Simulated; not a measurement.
# The vacancy V_Mg in LiMgVO4 (Cmcm) at charge 0

One charge state (0) of a vacancy in LiMgVO4 (Cmcm), run in a cell of 56 host atoms with 1 Mg taken out.

Program: an electronic-structure code. Level of theory: plane-wave PAW DFT, PBEsol and r2SCAN; relaxation and single points of a defect supercell. Results are calculated unless marked as measured.

### Step 1. Set-up

The cell holds 55 atoms: 8 Li, 7 Mg, 8 V and 32 O. Its edges and angles: a = 10.594 Å, b = 8.385 Å, c = 10.248 Å, α = 68.5°, β = 47.4°, γ = 64.1°. It derives from LiMgVO4 (space group Cmcm). Nearest the centre at fractional (0.250, 0.750, 0.750): O25 at 2.08 Å, O41 at 2.08 Å, O33 at 2.12 Å, O51 at 2.12 Å, O47 at 2.12 Å, O29 at 2.12 Å, Mg12 at 3.11 Å, Mg9 at 3.11 Å.

Known beforehand: the electronic dielectric constant, (3.63, 3.69, 3.60), and the static one, (12.15, 8.58, 7.38), from a response run on this crystal (DFPT, PBEsol) at that run's own cell.

The cell's shortest repeat is 8.4 Å.

### Step 2. Geometry, PBEsol

Random displacements of about 0.05 Å break the site symmetry at the start, so that the relaxation can reach a distorted minimum if there is one. Forces are taken at one point at (¼, ¼, ¼).

A first try with fixed occupations did not converge (170 cycles in all, 87 s). This run has a Fermi–Dirac width of 0.01 eV.

q0.relax_smeared/input.yaml reads:

```yaml
crystal:
  lattice:
    - [0.0, 8.5717248, 6.22503206]
    - [5.61714234, 0.0, 6.22503206]
    - [5.61714234, 8.5717248, 0.0]
  atoms:
    - { symbol: Li, position: [0.4561773, 0.2938227, 0.2061773] }
    - { symbol: Li, position: [0.4561773, 0.2938227, 0.7061773] }
    - { symbol: Li, position: [0.9561773, 0.7938227, 0.2061773] }
    - { symbol: Li, position: [0.9561773, 0.7938227, 0.7061773] }
    - { symbol: Li, position: [0.0438227, 0.2061773, 0.2938227] }
    - { symbol: Li, position: [0.0438227, 0.2061773, 0.7938227] }
    - { symbol: Li, position: [0.5438227, 0.7061773, 0.2938227] }
    - { symbol: Li, position: [0.5438227, 0.7061773, 0.7938227] }
    - { symbol: Mg, position: [0.0, 0.5, 0.0] }
    - { symbol: Mg, position: [0.0, 0.5, 0.5] }
    - { symbol: Mg, position: [0.5, 0.0, 0.0] }
    - { symbol: Mg, position: [0.5, 0.0, 0.5] }
    - { symbol: Mg, position: [0.25, 0.75, 0.25] }
    - { symbol: Mg, position: [0.25, 0.75, 0.75] }
    - { symbol: Mg, position: [0.75, 0.25, 0.25] }
    - { symbol: Mg, position: [0.75, 0.25, 0.75] }
    - { symbol: V, position: [0.30234376, 0.44765624, 0.05234376] }
    - { symbol: V, position: [0.30234376, 0.44765624, 0.55234376] }
    - { symbol: V, position: [0.80234376, 0.94765624, 0.05234376] }
    - { symbol: V, position: [0.80234376, 0.94765624, 0.55234376] }
    - { symbol: V, position: [0.19765624, 0.05234376, 0.44765624] }
    - { symbol: V, position: [0.19765624, 0.05234376, 0.94765624] }
    - { symbol: V, position: [0.69765624, 0.55234376, 0.44765624] }
    - { symbol: V, position: [0.69765624, 0.55234376, 0.94765624] }
    - { symbol: O, position: [0.35567399, 0.61446977, 0.38553023] }
    - { symbol: O, position: [0.35567399, 0.61446977, 0.88553023] }
    - { symbol: O, position: [0.85567399, 0.11446977, 0.38553023] }
    - { symbol: O, position: [0.85567399, 0.11446977, 0.88553023] }
    - { symbol: O, position: [0.25754378, 0.99245622, 0.26235582] }
    - { symbol: O, position: [0.25754378, 0.99245622, 0.76235582] }
    - { symbol: O, position: [0.75754378, 0.49245622, 0.26235582] }
    - { symbol: O, position: [0.75754378, 0.49245622, 0.76235582] }
    - { symbol: O, position: [0.24245622, 0.50754378, 0.23764418] }
    - { symbol: O, position: [0.24245622, 0.50754378, 0.73764418] }
    - { symbol: O, position: [0.74245622, 0.00754378, 0.23764418] }
    - { symbol: O, position: [0.74245622, 0.00754378, 0.73764418] }
    - { symbol: O, position: [0.36446977, 0.10567399, 0.39432601] }
    - { symbol: O, position: [0.36446977, 0.10567399, 0.89432601] }
    - { symbol: O, position: [0.86446977, 0.60567399, 0.39432601] }
    - { symbol: O, position: [0.86446977, 0.60567399, 0.89432601] }
    - { symbol: O, position: [0.14432601, 0.88553023, 0.11446977] }
    - { symbol: O, position: [0.14432601, 0.88553023, 0.61446977] }
    - { symbol: O, position: [0.64432601, 0.38553023, 0.11446977] }
    - { symbol: O, position: [0.64432601, 0.38553023, 0.61446977] }
    - { symbol: O, position: [0.48764418, 0.26235582, 0.49245622] }
    - { symbol: O, position: [0.48764418, 0.26235582, 0.99245622] }
    - { symbol: O, position: [0.98764418, 0.76235582, 0.49245622] }
    - { symbol: O, position: [0.98764418, 0.76235582, 0.99245622] }
    - { symbol: O, position: [0.01235582, 0.23764418, 0.00754378] }
    - { symbol: O, position: [0.01235582, 0.23764418, 0.50754378] }
    - { symbol: O, position: [0.51235582, 0.73764418, 0.00754378] }
    - { symbol: O, position: [0.51235582, 0.73764418, 0.50754378] }
    - { symbol: O, position: [0.13553023, 0.39432601, 0.10567399] }
    - { symbol: O, position: [0.13553023, 0.39432601, 0.60567399] }
    - { symbol: O, position: [0.63553023, 0.89432601, 0.10567399] }
    - { symbol: O, position: [0.63553023, 0.89432601, 0.60567399] }
  supercell: [1, 1, 1]
  defects: [{ vacancy: 13 }]
basis:
  ecutwfc: 420
  xc_grid: 2
hamiltonian:
  xc: pbesol
kpoints:
  mp_grid: { grid: [1, 1, 1], shift: [0.25, 0.25, 0.25] }
scf:
  occupations: { method: fermi_dirac, width: 0.01 }
  max_iter: 100
output:
  forces: true
  charged_corrections: { epsilon: [3.63, 3.69, 3.6], static_epsilon: [12.15, 8.58, 7.38] }
relax:
  f_tol: 0.02
  max_steps: 80
  random_displacement: { amplitude: 0.05, seed: 6122 }
checkpoint:
  write: "../q0.relax_smeared.run"
  compress: false
  write_wavefunctions: true
  write_every: 100000
```

The run is started by

```
$ dft run input.yaml --threads 4 --pin off --max-ram 7536MiB --backend cpu --events-out ev --progress --plain --runs-dir out
```

Numbers of over 12 decimals in the logs are rounded to 6 here.

The program printed:

```text
[... repeated set-up lines and file paths are left out, and long positions are rounded to six places ...]
Engine: dft, aarch64-unknown-linux-gnu
Pseudopotentials: kind: paw
Pseudopotential: Li, paw, valence charge 3, recommended cutoff 420 eV (normal), Li.paw
Pseudopotential: Mg, paw, valence charge 10, recommended cutoff 420 eV (normal), Mg.paw
Pseudopotential: V, paw, valence charge 13, recommended cutoff 420 eV (normal), V.paw
Pseudopotential: O, paw, valence charge 6, recommended cutoff 420 eV (normal), O.paw
Functional definition: PBEsol
  exchange = pbesol_x
  correlation = pbesol_c
Crystal: 55 atoms, lattice volume = 599.453 Å³
Basis set: ecut = 420 eV, 11639 PW (Γ), exchange–correlation on 144×120×144 points (8 copies of the dense FFT grid, shifted against one another)
Bands: 250, of which v1, the nominal top of the filled ones, is band 195 counted from 1 (194 counted from 0)
Symmetry: 1 space group operations
k-points: 1
Non-local potential: Li, projectors of the file, l = 0: 3, l = 1: 2, l = 2: 1
Non-local potential: Mg, projectors of the file, l = 0: 3, l = 1: 2, l = 2: 1
Non-local potential: V, projectors of the file, l = 0: 3, l = 1: 2, l = 2: 3, l = 3: 1
Non-local potential: O, projectors of the file, l = 0: 2, l = 1: 2, l = 2: 1
PAW form: soft (Blöchl's): semilocal exchange-correlation on the pseudo side does not see the compensation charge
PAW frozen core: Mg, regenerated for the run's functional, and the local potential with it (the file was generated under x = pbe(κ = 0.804, μ = 0.219515), c = pbe(β = 0.066725))
PAW frozen core: V, regenerated for the run's functional, and the local potential with it (the file was generated under x = pbe(κ = 0.804, μ = 0.219515), c = pbe(β = 0.066725))
PAW frozen core: O, regenerated for the run's functional, and the local potential with it (the file was generated under x = pbe(κ = 0.804, μ = 0.219515), c = pbe(β = 0.066725))
PAW one-centre angular grid: Li, 110 points (default); XC on 64 Gauss nodes
PAW one-centre angular grid: Mg, 110 points (default); XC on 64 Gauss nodes
PAW one-centre angular grid: V, 590 points (default); XC on 64 Gauss nodes
PAW one-centre angular grid: O, 110 points (default); XC on 64 Gauss nodes
Initial density: superposition of atomic densities (neutral atoms: chi_scale 0, normalization atom), corrected by the library's trained network
Initial wavefunctions: pseudopotential atomic-orbital guess
Functional: x = pbesol(κ = 0.804, μ = 0.123457), c = pbesol(β = 0.046)
SCF iter   1: F=—  HF=-56088.533133 eV  |F-HF|=—  |Δ(HF+E_count)|=         —  Δρ=2.52e-2  dr2=4.40e0  ethr=1.77e-3  ⟨swp⟩=5.0  Hψ=937  notcnv=0  defer=38
preconditioner: auto → Resta (q_TF=auto, 2.540 Å⁻¹)  ε∞=5.6  [insulator: Δε(μ)=0.168 eV  Ē_g=11.295 eV  σ=0.010 eV  W_gap=1.00  n_scr=174 (ndim 8)  ℏωp=24.2 eV  f_vac=0.025  D(μ)=0.09/eV (n_scr^D=0)  ε∞_Penn≈5.6]
SCF iter   2: F=—  HF=-56088.629469 eV  |F-HF|=—  |Δ(HF+E_count)|=   9.63e-2  Δρ=2.91e-2  dr2=5.66e0  ethr=1.13e-3  ⟨swp⟩=2.0  Hψ=419  notcnv=0  defer=50
SCF iter   3: F=—  HF=-56088.051703 eV  |F-HF|=—  |Δ(HF+E_count)|=   5.78e-1  Δρ=1.36e-2  dr2=1.51e0  ethr=1.13e-3  ⟨swp⟩=3.0  Hψ=315  notcnv=0  defer=50
SCF iter   4: F=—  HF=-56087.948790 eV  |F-HF|=—  |Δ(HF+E_count)|=   1.03e-1  Δρ=8.33e-3  dr2=5.31e-1  ethr=3.87e-4  ⟨swp⟩=2.0  Hψ=299  notcnv=0  defer=50
SCF iter   5: F=—  HF=-56087.944180 eV  |F-HF|=—  |Δ(HF+E_count)|=   4.61e-3  Δρ=8.41e-3  dr2=4.75e-1  ethr=1.36e-4  ⟨swp⟩=6.0  Hψ=693  notcnv=0  defer=45
SCF iter   6: F=—  HF=-56087.909368 eV  |F-HF|=—  |Δ(HF+E_count)|=   3.48e-2  Δρ=3.78e-3  dr2=1.06e-1  ethr=1.22e-4  ⟨swp⟩=3.0  Hψ=312  notcnv=0  defer=45
SCF iter   7: F=—  HF=-56087.899687 eV  |F-HF|=—  |Δ(HF+E_count)|=   9.68e-3  Δρ=1.90e-3  dr2=2.64e-2  ethr=2.71e-5  ⟨swp⟩=3.0  Hψ=316  notcnv=0  defer=45
SCF iter   8: F=—  HF=-56087.899288 eV  |F-HF|=—  |Δ(HF+E_count)|=   3.99e-4  Δρ=1.51e-3  dr2=1.76e-2  ethr=6.77e-6  ⟨swp⟩=2.0  Hψ=214  notcnv=0  defer=45
SCF iter   9: F=—  HF=-56087.898448 eV  |F-HF|=—  |Δ(HF+E_count)|=   8.39e-4  Δρ=8.69e-4  dr2=5.15e-3  ethr=4.52e-6  ⟨swp⟩=2.0  Hψ=213  notcnv=0  defer=45
SCF iter  10: F=—  HF=-56087.898910 eV  |F-HF|=—  |Δ(HF+E_count)|=   4.62e-4  Δρ=7.11e-4  dr2=3.49e-3  ethr=1.32e-6  ⟨swp⟩=2.0  Hψ=255  notcnv=0  defer=45
SCF iter  11: F=—  HF=-56087.898918 eV  |F-HF|=—  |Δ(HF+E_count)|=   8.12e-6  Δρ=1.04e-3  dr2=9.23e-3  ethr=8.95e-7  ⟨swp⟩=2.0  Hψ=220  notcnv=0  defer=45  recentre
SCF iter  12: F=—  HF=-56087.898664 eV  |F-HF|=—  |Δ(HF+E_count)|=   2.55e-4  Δρ=4.13e-4  dr2=1.20e-3  ethr=8.95e-7  ⟨swp⟩=1.0  Hψ=205  notcnv=0  defer=45
SCF iter  13: F=—  HF=-56087.898598 eV  |F-HF|=—  |Δ(HF+E_count)|=   6.53e-5  Δρ=2.50e-4  dr2=4.54e-4  ethr=3.08e-7  ⟨swp⟩=2.0  Hψ=207  notcnv=0  defer=45
SCF iter  14: F=—  HF=-56087.898594 eV  |F-HF|=—  |Δ(HF+E_count)|=   4.33e-6  Δρ=2.24e-4  dr2=3.78e-4  ethr=1.16e-7  ⟨swp⟩=2.0  Hψ=300  notcnv=0  defer=45
SCF iter  15: F=—  HF=-56087.898554 eV  |F-HF|=—  |Δ(HF+E_count)|=   3.95e-5  Δρ=1.18e-4  dr2=9.69e-5  ethr=9.70e-8  ⟨swp⟩=2.0  Hψ=267  notcnv=0  defer=45
SCF iter  16: F=—  HF=-56087.898550 eV  |F-HF|=—  |Δ(HF+E_count)|=   4.30e-6  Δρ=8.36e-5  dr2=4.86e-5  ethr=2.49e-8  ⟨swp⟩=1.0  Hψ=250  notcnv=0  defer=45
SCF iter  17: F=—  HF=-56087.898549 eV  |F-HF|=—  |Δ(HF+E_count)|=   1.34e-6  Δρ=4.74e-5  dr2=2.01e-5  ethr=1.25e-8  ⟨swp⟩=2.0  Hψ=300  notcnv=0  defer=45
SCF iter  18: F=—  HF=-56087.898548 eV  |F-HF|=—  |Δ(HF+E_count)|=   1.12e-6  Δρ=3.64e-5  dr2=1.08e-5  ethr=2.56e-9  ⟨swp⟩=3.0  Hψ=599  notcnv=0
SCF iter  19: F=-56087.898543 eV  HF=-56087.898547 eV  |F-HF|=4.37e-6  |Δ(HF+E_count)|=   7.07e-7  Δρ=2.47e-5  dr2=5.15e-6  ethr=2.56e-9  ⟨swp⟩=3.0  Hψ=560  notcnv=0
SCF 1 converged in 19 iterations: F = -56087.898543 eV  dr2 = 5.15e-6
  greatest PAW one-centre occupation: 1.000 electrons in one spin orbital (limit 2), on the Mg atom at site 9 (counted from 0), in its partial waves of l = 0
relax step   1: F+E_penalty+E_count = -56087.89854255 eV  Δ(F+E_penalty+E_count) = +0.000e0 eV  max|allowed force component| = 3.739e0 eV/Å  Δτ_max = 0.0000 Å  (19 SCF iters, dr2 threshold 1.00e-5 eV, accepted)
[... the SCF cycles and remarks between the steps are left out from here to the last step ...]
relax step   2: F+E_penalty+E_count = -56089.16662264 eV  Δ(F+E_penalty+E_count) = -1.268e0 eV  max|allowed force component| = 1.819e0 eV/Å  Δτ_max = 0.1520 Å  (14 SCF iters, dr2 threshold 1.00e-4 eV, accepted)
relax step   3: F+E_penalty+E_count = -56089.55374477 eV  Δ(F+E_penalty+E_count) = -3.871e-1 eV  max|allowed force component| = 5.156e-1 eV/Å  Δτ_max = 0.2000 Å  (12 SCF iters, dr2 threshold 1.00e-4 eV, accepted)
relax step   4: F+E_penalty+E_count = -56089.64193261 eV  Δ(F+E_penalty+E_count) = -8.819e-2 eV  max|allowed force component| = 4.991e-1 eV/Å  Δτ_max = 0.2000 Å  (20 SCF iters, dr2 threshold 2.14e-5 eV, accepted)
relax step   5: F+E_penalty+E_count = -56089.70913723 eV  Δ(F+E_penalty+E_count) = -6.720e-2 eV  max|allowed force component| = 1.028e-1 eV/Å  Δτ_max = 0.0419 Å  (16 SCF iters, dr2 threshold 2.00e-5 eV, accepted)
relax step   6: F+E_penalty+E_count = -56089.71336268 eV  Δ(F+E_penalty+E_count) = -4.225e-3 eV  max|allowed force component| = 5.146e-2 eV/Å  Δτ_max = 0.0209 Å  (18 SCF iters, dr2 threshold 6.61e-7 eV, accepted)
relax step   7: F+E_penalty+E_count = -56089.71443429 eV  Δ(F+E_penalty+E_count) = -1.072e-3 eV  max|allowed force component| = 2.945e-2 eV/Å  Δτ_max = 0.0086 Å  (18 SCF iters, accepted)
relax step   8: F+E_penalty+E_count = -56089.71377936 eV  Δ(F+E_penalty+E_count) = +6.549e-4 eV  max|allowed force component| = 5.963e-2 eV/Å  Δτ_max = 0.0110 Å  (15 SCF iters, rejected (line search))
SCF iter   1: F=—  HF=-56089.714553 eV  |F-HF|=—  |Δ(HF+E_count)|=         —  Δρ=1.02e-3  dr2=5.24e-3  ethr=1.61e-5  ⟨swp⟩=4.0  Hψ=547  notcnv=0  defer=41
SCF iter   2: F=—  HF=-56089.714109 eV  |F-HF|=—  |Δ(HF+E_count)|=   4.45e-4  Δρ=4.38e-4  dr2=1.11e-3  ethr=1.34e-6  ⟨swp⟩=1.0  Hψ=288  notcnv=0  defer=41
SCF iter   3: F=—  HF=-56089.714106 eV  |F-HF|=—  |Δ(HF+E_count)|=   2.19e-6  Δρ=4.22e-4  dr2=1.28e-3  ethr=2.85e-7  ⟨swp⟩=3.0  Hψ=412  notcnv=0  defer=41
SCF iter   4: F=—  HF=-56089.714091 eV  |F-HF|=—  |Δ(HF+E_count)|=   1.52e-5  Δρ=3.83e-4  dr2=1.09e-3  ethr=2.85e-7  ⟨swp⟩=3.0  Hψ=416  notcnv=0  defer=41
SCF iter   5: F=—  HF=-56089.713979 eV  |F-HF|=—  |Δ(HF+E_count)|=   1.12e-4  Δρ=1.83e-4  dr2=2.36e-4  ethr=2.81e-7  ⟨swp⟩=2.0  Hψ=351  notcnv=0  defer=41
SCF iter   6: F=—  HF=-56089.713872 eV  |F-HF|=—  |Δ(HF+E_count)|=   1.07e-4  Δρ=1.06e-4  dr2=7.93e-5  ethr=6.04e-8  ⟨swp⟩=2.0  Hψ=338  notcnv=0  defer=41
SCF iter   7: F=—  HF=-56089.714660 eV  |F-HF|=—  |Δ(HF+E_count)|=   7.87e-4  Δρ=5.52e-5  dr2=2.30e-5  ethr=2.03e-8  ⟨swp⟩=1.0  Hψ=250  notcnv=0  defer=41
SCF iter   8: F=—  HF=-56089.714659 eV  |F-HF|=—  |Δ(HF+E_count)|=   6.81e-7  Δρ=3.98e-5  dr2=1.30e-5  ethr=5.88e-9  ⟨swp⟩=1.0  Hψ=209  notcnv=0  defer=41
SCF iter   9: F=—  HF=-56089.714659 eV  |F-HF|=—  |Δ(HF+E_count)|=   4.50e-7  Δρ=3.35e-5  dr2=8.95e-6  ethr=3.33e-9  ⟨swp⟩=2.0  Hψ=262  notcnv=0  defer=41
SCF iter  10: F=—  HF=-56089.714658 eV  |F-HF|=—  |Δ(HF+E_count)|=   6.22e-7  Δρ=2.15e-5  dr2=4.00e-6  ethr=2.30e-9  ⟨swp⟩=1.0  Hψ=209  notcnv=0  defer=41
SCF iter  11: F=—  HF=-56089.714658 eV  |F-HF|=—  |Δ(HF+E_count)|=   2.19e-7  Δρ=1.40e-5  dr2=1.54e-6  ethr=1.02e-9  ⟨swp⟩=2.0  Hψ=302  notcnv=0  defer=41
SCF iter  12: F=—  HF=-56089.714658 eV  |F-HF|=—  |Δ(HF+E_count)|=   6.82e-8  Δρ=1.18e-5  dr2=1.07e-6  ethr=3.96e-10  ⟨swp⟩=2.0  Hψ=394  notcnv=0  defer=41
SCF iter  13: F=—  HF=-56089.714658 eV  |F-HF|=—  |Δ(HF+E_count)|=   9.34e-8  Δρ=6.14e-6  dr2=2.97e-7  ethr=2.75e-10  ⟨swp⟩=2.0  Hψ=211  notcnv=0  defer=41
SCF iter  14: F=—  HF=-56089.714658 eV  |F-HF|=—  |Δ(HF+E_count)|=   2.09e-8  Δρ=4.12e-6  dr2=1.26e-7  ethr=7.62e-11  ⟨swp⟩=2.0  Hψ=263  notcnv=0  defer=41
SCF iter  15: F=-56089.714658 eV  HF=-56089.714658 eV  |F-HF|=3.09e-8  |Δ(HF+E_count)|=   8.40e-9  Δρ=2.10e-6  dr2=3.49e-8  ethr=2.56e-11  ⟨swp⟩=3.0  Hψ=565  notcnv=0
SCF 9 converged in 15 iterations: F = -56089.714658 eV  dr2 = 3.49e-8
relax step   9: F+E_penalty+E_count = -56089.71465757 eV  Δ(F+E_penalty+E_count) = -2.233e-4 eV  max|allowed force component| = 1.193e-2 eV/Å  Δτ_max = 0.0055 Å  (15 SCF iters, accepted)
NSCF: frozen V_eff on 1 k-points
the band table was solved once a step of the walk had ended and its energy, with any forces and stress, was formed, with the checks that follow a solve (935 applications of the Hamiltonian). They found nothing against the state; [...]
SCF converged after 15 iterations
Free energy (F): -56089.714658 eV
Harris-Foulkes:  -56089.714658 eV  (|F-HF|=3.09e-8)
Internal energy: -56089.695049 eV  (E = F + TS)
E sigma→0 (E₀):  -56089.704853 eV
Entropy (-TS):   -0.019609 eV (-0.357 meV/atom)
Fermi energy:    4.794758 eV
--- Per-component energies (eV) ---
  E_band       = -5654.106385
  E_kinetic    = 9007.059394
  E_local      = -35911.107131  (includes V_loc(G=0)·N_el)
  E_nonlocal   = 1560.144125
  E_hartree    = 13669.853138
  E_xc         = -3657.184935
  E_vxc        = -4686.025247  (∫ρ·V_xc dr)
  E_paw        = -15667.915699  (= ΣΔE_a)
  E_vpaw       = -2963.961485  (= ΣTr[D̂ρ^β])
  E_aug_tail   = 0.080732  (compensation charges beyond the density's cutoff)
  E_ewald      = -25093.363355
  E_core_change = 2.738682  (= ΣΔE_core)
  E_smearing   = -0.019609  (= −TS)
  E_closure    = 0.000000  (closes the sum)
  Σ components = -56089.714658   (vs F -56089.714658, Δ=0.00e0)
--- Forces (eV/Å), atoms counted from 1 ---
  atom   1  Li     0.00051476     0.00251673     0.00375391
  atom   2  Li    -0.00172919    -0.00252951    -0.00147545
  [... 1 atom left out ...]
  atom   4  Li    -0.00268892     0.00065421    -0.00382639
  [... 3 atoms left out ...]
  atom   8  Li    -0.00163652    -0.00099969     0.00303240
  atom   9  Mg    -0.00069091     0.00136291     0.00001448
  [... 2 atoms left out ...]
  atom  12  Mg    -0.00161907    -0.00079198     0.00238761
  [... 12 atoms left out ...]
  atom  25  O      0.00066112    -0.00924306     0.00839735
  [... 3 atoms left out ...]
  atom  29  O      0.00282851     0.00211786    -0.00132783
  [... 3 atoms left out ...]
  atom  33  O      0.00278744     0.00067929    -0.00120951
  [... 7 atoms left out ...]
  atom  41  O      0.00173915     0.00681583    -0.00372421
  [... 5 atoms left out ...]
  atom  47  O      0.00103779    -0.00058383    -0.00167487
  [... 3 atoms left out ...]
  atom  51  O     -0.00096405    -0.00009082     0.00047153
  [... 4 atoms left out ...]
  max |Σ_I F_I| component: 2.19e-5 eV/Å
--- Band table (eV) ---
  k-point 0: bands = ["-67.1791", "-67.1686", "-67.0542", "-67.0251", [... 242 left out ...] "14.7434", "14.8068", "14.9558", "15.0207"]
--- Relaxed structure (9 steps of the walk, 8 accepted, 0 SCFs on fresh bases) ---
  F+E_penalty+E_count = -56089.71465757 eV   max|allowed force component| = 1.193e-2 eV/Å
  atoms:
    - { symbol: Li, position: [0.456349, 0.287882, 0.211594] }
    - { symbol: Li, position: [0.452719, 0.298172, 0.706903] }
    [... 1 atom left out ...]
    - { symbol: Li, position: [0.954281, 0.789391, 0.709686] }
    [... 3 atoms left out ...]
    - { symbol: Li, position: [0.544391, 0.710241, 0.791606] }
    - { symbol: Mg, position: [0.005749, 0.502403, -0.002571] }
    [... 2 atoms left out ...]
    - { symbol: Mg, position: [0.493358, -0.003228, 0.503467] }
    [... 12 atoms left out ...]
    - { symbol: O, position: [0.368055, 0.607066, 0.890731] }
    [... 3 atoms left out ...]
    - { symbol: O, position: [0.261034, 1.016732, 0.758914] }
    [... 3 atoms left out ...]
    - { symbol: O, position: [0.238173, 0.482438, 0.741916] }
    [... 7 atoms left out ...]
    - { symbol: O, position: [0.131224, 0.891887, 0.610036] }
    [... 5 atoms left out ...]
    - { symbol: O, position: [0.963441, 0.757752, 1.017331] }
    [... 3 atoms left out ...]
    - { symbol: O, position: [0.535725, 0.741401, 0.483553] }
    [... 4 atoms left out ...]
```

It took 1.9 min on 4 threads of Arm Neoverse V1, shared host; peak memory 1.3 GiB; 7.2 min of CPU time.

Step by step:

```tsv
step	energy less that of the first step (eV)	largest force component (eV/Å)
1	0.0000	3.7388
2	-1.2681	1.8190
3	-1.6552	0.5156
4	-1.7434	0.4991
5	-1.8106	0.1028
6	-1.8148	0.0515
7	-1.8159	0.0295
8	-1.8152	0.0596
9	-1.8161	0.0119
```

Relaxation step 8 was tried and not accepted.

The atoms that moved most (Å, from the sites as typed, ahead of the random displacement, the mean shift of all atoms taken out):

```tsv
atom	dx	dy	dz	length
O29	0.117	0.000	0.178	0.213
O33	-0.117	0.000	-0.178	0.213
O51	-0.114	-0.005	0.174	0.208
O47	0.114	0.006	-0.174	0.208
O25	-0.013	0.151	0.036	0.155
O41	0.011	-0.150	-0.037	0.155
O27	-0.096	0.002	0.004	0.096
O43	0.095	-0.003	-0.005	0.095
```

The largest force component ends at 0.0119 eV/Å, within the tolerance of 0.02 eV/Å. The energy fell by 1.82 eV, counted from the randomly displaced start.

Neighbours of the ideal centre at the end:

```tsv
atom	distance (Å)
O41	2.223
O25	2.224
O51	2.322
O29	2.327
O47	2.330
O33	2.335
Mg12	3.051
Mg9	3.062
```

(Continued in part 2 of 2.)

[Logs are printed without paths, hosts, clocks, repeated set-up lines and the standing remarks that a program may print on its own settings, such as how far it seeks lower states.]

[Hosts, paths, dates, database ids (printed as entryN), source tags and the programs' standing remarks are cut or masked in the printed files.]

[A defect's name tells the site on which it was built; relaxed atoms can leave that site.]

[For some hosts the program warned that the k-mesh of the response run may be too coarse for force constants and the static dielectric constant; such warnings are not shown here.]
